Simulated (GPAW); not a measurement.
# Cost against accuracy in the optics of LiBr, part 2 of 2

Aim: to see which settings the spectrum of LiBr depends on, and what each costs.

GPAW 26.7.0; DFT, PBE, plane-wave PAW (GPAW data sets), scalar-relativistic, RPA, optical limit.

So far, electronic dielectric constant ε∞, mean over x, y and z (by symmetry where fewer were run): step 4 (dielectric function, RPA) 3.14.

### 8. Scissors of 1.6 eV

df.py reads:

```python
from gpaw.response.df import DielectricFunction

df = DielectricFunction('full.gpw', frequencies={'type': 'nonlinear', 'domega0': 0.03, 'omega2': 8},
                        ecut=50,
                        eta=0.15,
                        nbands=36,
                        eshift=1.6,
                        txt='df.txt')
for direction in ['x']:
    df.get_dielectric_function(xc='RPA', direction=direction, filename=f'df_{direction}.csv')
```

Run with:

```bash
OMP_NUM_THREADS=1 python df.py
```

Numbers of over 12 decimals in the logs are rounded to 6 here.

Output:

```text
Using integrator: PointIntegrator
NonLinearFrequencyDescriptor(from 0.000 to 62.066 eV, 492 points)
Nonperiodic BCs:  [False False False]
Using integrator: PointIntegrator
NonLinearFrequencyDescriptor(from 0.000 to 62.066 eV, 492 points)
Nonperiodic BCs:  [False False False]

Calculating chi0 body with:
    Ground state adapter containing:
    Number of spins: 1
    Number of kpoints: 1331
    Number of irreducible kpoints: 56
    Number of completely occupied states: 4
    Number of partially occupied states: 4

    Linear response parametrization:
    q_c: [0.0, 0.0, 0.0]
[...]
Calculating chi0 optical extensions with:
    Ground state adapter containing:
    Number of spins: 1
    Number of kpoints: 1331
    Number of irreducible kpoints: 56
    Number of completely occupied states: 4
    Number of partially occupied states: 4

    Linear response parametrization:
    Number of frequency points: 492
    Planewave cutoff: 50.0
    Number of bands: 36
    Number of planewaves: 27
    Broadening (eta): 0.15
Integrating chi0 head and wings.

Symmetries of q_c:
    Direct symmetries (Uq -> q): 48
    Indirect symmetries (TUq -> q): 0
In total 48 allowed symmetries.

56 groups of equivalent kpoints. 95.792637% reduction.

Integral kind: spectral function wings
```

It took 7.9 s on 1 thread of Arm Neoverse V1, shared host; peak memory 0.19 GiB.

Numbers from this step:

```
electronic dielectric constant ε∞, mean over x, y and z (by symmetry where fewer were run) : 2.829
main peak of Im epsilon, first axis                                                        : 9.373 eV
```

The Im ε has structure finer than the step of the table below, so its rows give means over 0.5 eV, whole bins alone (the curve runs from 0 to 14.0 eV). Peaks (eV: height): base run 7.04: 4.63, 7.79: 5.89, 8.89: 4.13; scissors of 1.6 eV 8.64: 4.62, 9.35: 5.88, 10.52: 4.13.

The runs together. The Im ε by photon energy; means over each step:

```tsv
photon energy (eV)	base run	scissors of 1.6 eV
0.5	0.00466	0.00264
1.0	0.00959	0.00538
1.5	0.0151	0.00831
2.0	0.0216	0.0116
2.5	0.0299	0.0153
3.0	0.0409	0.0198
3.5	0.0570	0.0254
4.0	0.0839	0.0326
4.5	0.144	0.0425
5.0	0.399	0.0570
5.5	1.01	0.0806
6.0	2.47	0.129
6.5	3.81	0.316
7.0	3.91	0.870
7.5	4.77	2.08
8.0	3.99	3.74
8.5	3.13	3.93
9.0	3.89	4.36
9.5	3.53	4.69
10.0	3.50	2.86
10.5	3.14	3.93
11.0	3.29	3.52
11.5	2.71	3.66
12.0	2.59	3.15
12.5	1.62	3.35
13.0	1.21	2.85
13.5	0.906	2.75
```

ε∞ goes from 3.14 to 2.83 and the main peak goes from 7.78 to 9.37 eV, at about the same cost with the bands' step included (this step alone took 7.9 s, against 7.5 s).

### 9. Scissors of 2 eV

Changes to df.py since step 8:

```diff
@@ -6,3 +6,3 @@
                         nbands=36,
-                        eshift=1.6,
+                        eshift=2.0,
                         txt='df.txt')
```

Run with:

```bash
OMP_NUM_THREADS=1 python df.py
```

Output:

```text
Using integrator: PointIntegrator
NonLinearFrequencyDescriptor(from 0.000 to 62.066 eV, 492 points)
Nonperiodic BCs:  [False False False]
Using integrator: PointIntegrator
NonLinearFrequencyDescriptor(from 0.000 to 62.066 eV, 492 points)
Nonperiodic BCs:  [False False False]

Calculating chi0 body with:
    Ground state adapter containing:
    Number of spins: 1
    Number of kpoints: 1331
    Number of irreducible kpoints: 56
    Number of completely occupied states: 4
    Number of partially occupied states: 4

    Linear response parametrization:
    q_c: [0.0, 0.0, 0.0]
[...]
Calculating chi0 optical extensions with:
    Ground state adapter containing:
    Number of spins: 1
    Number of kpoints: 1331
    Number of irreducible kpoints: 56
    Number of completely occupied states: 4
    Number of partially occupied states: 4

    Linear response parametrization:
    Number of frequency points: 492
    Planewave cutoff: 50.0
    Number of bands: 36
    Number of planewaves: 27
    Broadening (eta): 0.15
Integrating chi0 head and wings.

Symmetries of q_c:
    Direct symmetries (Uq -> q): 48
    Indirect symmetries (TUq -> q): 0
In total 48 allowed symmetries.

56 groups of equivalent kpoints. 95.792637% reduction.

Integral kind: spectral function wings
```

The job ended after 7.5 s (1 thread; peak memory 0.19 GiB).

This step gave:

| Item | Value |
| --- | --- |
| electronic dielectric constant ε∞, mean over x, y and z (by symmetry where fewer were run) | 2.767 |
| main peak of Im epsilon, first axis | 9.769 eV |

The Im ε has structure finer than the step of the table below, so its rows give means over 0.5 eV, whole bins alone (the curve runs from 0 to 14.0 eV). Peaks (eV: height): base run 7.04: 4.63, 7.79: 5.89, 8.89: 4.13; scissors of 2 eV 9.02: 4.58, 9.75: 5.89, 10.88: 4.15.

The runs together. Im ε against photon energy; means over each step:

```tsv
photon energy (eV)	base run	scissors of 2 eV
0.5	0.00466	0.00233
1.0	0.00959	0.00474
1.5	0.0151	0.00731
2.0	0.0216	0.0101
2.5	0.0299	0.0133
3.0	0.0409	0.0171
3.5	0.0570	0.0217
4.0	0.0839	0.0275
4.5	0.144	0.0350
5.0	0.399	0.0456
5.5	1.01	0.0613
6.0	2.47	0.0879
6.5	3.81	0.148
7.0	3.91	0.404
7.5	4.77	1.01
8.0	3.99	2.48
8.5	3.13	3.82
9.0	3.89	3.92
9.5	3.53	4.79
10.0	3.50	4.01
10.5	3.14	3.14
11.0	3.29	3.91
11.5	2.71	3.56
12.0	2.59	3.54
12.5	1.62	3.18
13.0	1.21	3.34
13.5	0.906	2.78
```

ε∞ goes from 3.14 to 2.77 and the main peak goes from 7.78 to 9.77 eV, at about the same cost with the bands' step included (this step alone took 7.5 s, against 7.5 s).

### 10. Cost and result

Times include the step that made the bands; memory is that of the last step alone.

Times are for 1 thread of Arm Neoverse V1, shared host. The runs compared:

```tsv
no.	run	electronic dielectric constant ε∞, mean over x, y and z (by symmetry where fewer were run)	main peak of Im epsilon, first axis (eV)	time	memory (GiB)
1	dielectric function, RPA	3.138	7.778	89 s	0.19
2	scissors of 0.4 eV	3.050	8.180	91 s	0.19
3	scissors of 0.8 eV	2.970	8.572	89 s	0.19
4	scissors of 1.2 eV	2.897	8.972	89 s	0.19
5	scissors of 1.6 eV	2.829	9.373	90 s	0.19
6	scissors of 2 eV	2.767	9.769	89 s	0.19
```

### 11. Summary of results

```yaml
electronic_dielectric_constant_eps_infinity_mean_over_x_y_and_z_by_symmetry_where_fewer_were_run_rpa: 3.14
main_peak_of_im_epsilon_first_axis: 7.78 eV
```

In words: ε∞ moves most in “scissors of 2 eV” (-12 %), “scissors of 1.6 eV” (-10 %) and “scissors of 1.2 eV” (-8 %). On the mesh the gap is 4.93 eV and the least direct gap 4.94 eV. Across the runs of step 10 the electronic dielectric constant ε∞, mean over x, y and z (by symmetry where fewer were run) runs from 2.77 (scissors of 2 eV) to 3.14 (dielectric function, RPA). Excitons and phonon-assisted transitions are missing; PBE gaps are as a rule too small, which pulls the onset down and ε∞ up. The sum runs over mesh points, so small or evenly spaced maxima can still be ripples of the mesh.

[Machine, clock and banner lines and Python warnings are left out of the logs.]

[Logs are printed without paths, hosts, clocks, repeated set-up lines and the standing remarks that a program may print on its own settings, such as how far it seeks lower states.]

[Hosts, paths, dates, database ids (printed as entryN), source tags and the programs' standing remarks are cut or masked in the printed files.]
